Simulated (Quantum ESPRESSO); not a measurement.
Consider CuS2 (C2).

```
Cu S
1.0
     2.22718   -2.97208    0.00000
     2.22718    2.97208    0.00000
    -2.06495    0.00000    4.52883
Cu S
1 2
Direct
  0.27705 0.72295 0.50000
  0.92268 0.94807 0.78035
  0.05193 0.07733 0.21965
```

Absorber: atom 1, with 2 S at 2.24 Å and 2 S at 2.31 Å (distorted tetrahedral, site symmetry 2). Method: Quantum ESPRESSO XSpectra, LDA, excited-electron core hole (neutral cell), 9-atom cell with 5.4 Å between holes, 5×5×5 k points, dipole transitions, Lorentzian half width 0.78 eV up to 4 eV, rising linearly to 1.75 eV at 25 eV (not a setting of the program: the run's 0.4 eV curve was folded afterwards with a further Lorentzian).

Q: Predict the near-edge structure at the Cu K edge.

Main maxima up to 30 eV above the zero (height): 7.0 eV (1.29), 13.8 eV (1.20) and 22.0 eV (1.31). A K edge sees empty p states on the absorber. The total-energy difference is 8995.23 eV. One term is added: -29.79 eV, since the hole is spin-paired here and a spin-polarised one costs that much less in the free atom (computed apart). The photon energy is then 8965.44 eV. The tabulated edge of the element is 8979 eV. The functional leaves an error in such absolute values: in the free atom LDA prices this hole 18.3 eV below PBE (computed apart), and PBE is itself good to a few eV.

The Cu K spectrum (energy from the energy zero of the input (xe0, at the border of filled and empty states); intensity scaled to a mean of 1 over the first 20 eV; folded afterwards to Lorentzian half width 0.78 eV up to 4 eV, rising linearly to 1.75 eV at 25 eV; the points at xe0, where the cut of filled states can leave a spike, are interpolated; polarised curves are means over the symmetry-equivalent atoms):

| E (eV) | isotropic | ε ∥ x | ε ∥ y | ε ∥ z |
| --- | --- | --- | --- | --- |
| -2.0 | 0.08 | 0.09 | 0.08 | 0.07 |
| -1.4 | 0.09 | 0.10 | 0.10 | 0.09 |
| -0.8 | 0.12 | 0.13 | 0.12 | 0.10 |
| -0.2 | 0.16 | 0.18 | 0.17 | 0.13 |
| 0.4 | 0.20 | 0.23 | 0.22 | 0.16 |
| 1.0 | 0.25 | 0.31 | 0.27 | 0.17 |
| 1.6 | 0.34 | 0.44 | 0.35 | 0.21 |
| 2.2 | 0.41 | 0.56 | 0.38 | 0.28 |
| 2.8 | 0.47 | 0.63 | 0.38 | 0.39 |
| 3.4 | 0.52 | 0.62 | 0.40 | 0.55 |
| 4.0 | 0.65 | 0.69 | 0.48 | 0.78 |
| 4.6 | 0.80 | 0.84 | 0.62 | 0.93 |
| 5.2 | 0.94 | 1.05 | 0.83 | 0.94 |
| 5.8 | 1.12 | 1.29 | 1.06 | 1.02 |
| 6.4 | 1.25 | 1.43 | 1.24 | 1.09 |
| 7.0 | 1.29 | 1.36 | 1.36 | 1.15 |
| 7.6 | 1.25 | 1.21 | 1.36 | 1.19 |
| 8.2 | 1.17 | 1.08 | 1.22 | 1.22 |
| 8.8 | 1.14 | 1.00 | 1.10 | 1.32 |
| 9.4 | 1.15 | 0.97 | 1.04 | 1.44 |
| 10.0 | 1.17 | 0.99 | 1.02 | 1.51 |
| 10.6 | 1.19 | 1.04 | 1.06 | 1.46 |
| 11.2 | 1.19 | 1.10 | 1.14 | 1.32 |
| 11.8 | 1.19 | 1.17 | 1.20 | 1.20 |
| 12.4 | 1.20 | 1.23 | 1.24 | 1.12 |
| 13.0 | 1.20 | 1.27 | 1.28 | 1.05 |
| 13.6 | 1.20 | 1.28 | 1.33 | 1.01 |
| 14.2 | 1.20 | 1.27 | 1.34 | 0.99 |
| 14.8 | 1.18 | 1.25 | 1.30 | 1.00 |
| 15.4 | 1.17 | 1.23 | 1.24 | 1.03 |
| 16.0 | 1.17 | 1.20 | 1.21 | 1.09 |
| 16.6 | 1.17 | 1.18 | 1.18 | 1.15 |
| 17.2 | 1.18 | 1.16 | 1.16 | 1.20 |
| 17.8 | 1.19 | 1.17 | 1.16 | 1.24 |
| 18.4 | 1.20 | 1.18 | 1.16 | 1.26 |
| 19.0 | 1.21 | 1.20 | 1.17 | 1.27 |
| 19.6 | 1.23 | 1.21 | 1.20 | 1.28 |
| 20.2 | 1.25 | 1.21 | 1.25 | 1.29 |
| 20.8 | 1.28 | 1.22 | 1.31 | 1.30 |
| 21.4 | 1.30 | 1.22 | 1.36 | 1.31 |
| 22.0 | 1.31 | 1.22 | 1.39 | 1.31 |
| 22.6 | 1.30 | 1.22 | 1.39 | 1.29 |
| 23.2 | 1.30 | 1.23 | 1.37 | 1.28 |
| 23.8 | 1.29 | 1.25 | 1.35 | 1.27 |
| 24.4 | 1.28 | 1.26 | 1.33 | 1.26 |
| 25.0 | 1.28 | 1.26 | 1.33 | 1.25 |
| 25.6 | 1.28 | 1.26 | 1.32 | 1.25 |
| 26.2 | 1.28 | 1.26 | 1.33 | 1.24 |
| 26.8 | 1.28 | 1.27 | 1.34 | 1.23 |
| 27.4 | 1.28 | 1.28 | 1.34 | 1.22 |
| 28.0 | 1.27 | 1.28 | 1.32 | 1.21 |
| 28.6 | 1.25 | 1.28 | 1.29 | 1.18 |
| 29.2 | 1.23 | 1.27 | 1.26 | 1.16 |
| 29.8 | 1.21 | 1.26 | 1.24 | 1.14 |
| 30.4 | 1.20 | 1.24 | 1.22 | 1.13 |
| 31.0 | 1.20 | 1.22 | 1.22 | 1.14 |
| 31.6 | 1.21 | 1.22 | 1.23 | 1.17 |

The primitive cell holds an odd number of electrons, so a spin-paired run has to come out metallic; that is right for a metal, but some such compounds are magnetic or distorted insulators. The holes are only 5.4 Å apart, so the shape is probably not converged with cell size; no larger cell was run here. Lifetime broadening is put in by hand, and intensities beyond about 20 eV depend on it and on the partial waves. The structure is a computed Materials Project entry and may be a hypothetical form.

Wall times of the underlying runs (LDA, CuS2, cutoff 61 Ry), all on 4 MPI ranks of AMD EPYC 9R45 (Zen 5), shared host:

| program | run | atoms | k-mesh | core hole | wall time |
| --- | --- | --- | --- | --- | --- |
| Quantum ESPRESSO's pw.x | SCF | 3 | 8×8×6 | – | 13 s |
| Quantum ESPRESSO's pw.x | SCF | 9 | 6×6×6 | XCH | 81 s |
| Quantum ESPRESSO's xspectra.x | absorption spectrum | 9 | 5×5×5 | XCH | 4.5 min |

Each time is that of one step. Some steps read the files of earlier runs, which need not all be listed here.

[Banner, clock and machine lines of the logs are left out without a mark of their own.]

[Logs are printed without paths, hosts, clocks, repeated set-up lines and the standing remarks that a program may print on its own settings, such as how far it seeks lower states.]

[Hosts, paths, dates, database ids (printed as entryN), source tags and the programs' standing remarks are cut or masked in the printed files.]

[Lists of maxima count a maximum above −3 eV only where it reaches 4 % of the highest in the window and stands out from its surroundings by 2 % of it (1.5 % where it reaches 55 %); shoulders and weaker maxima are passed over, and of the rest the first, up to two pre-edge ones and the few strongest are named.]

[This study's Quantum ESPRESSO runs used version 7.5.]
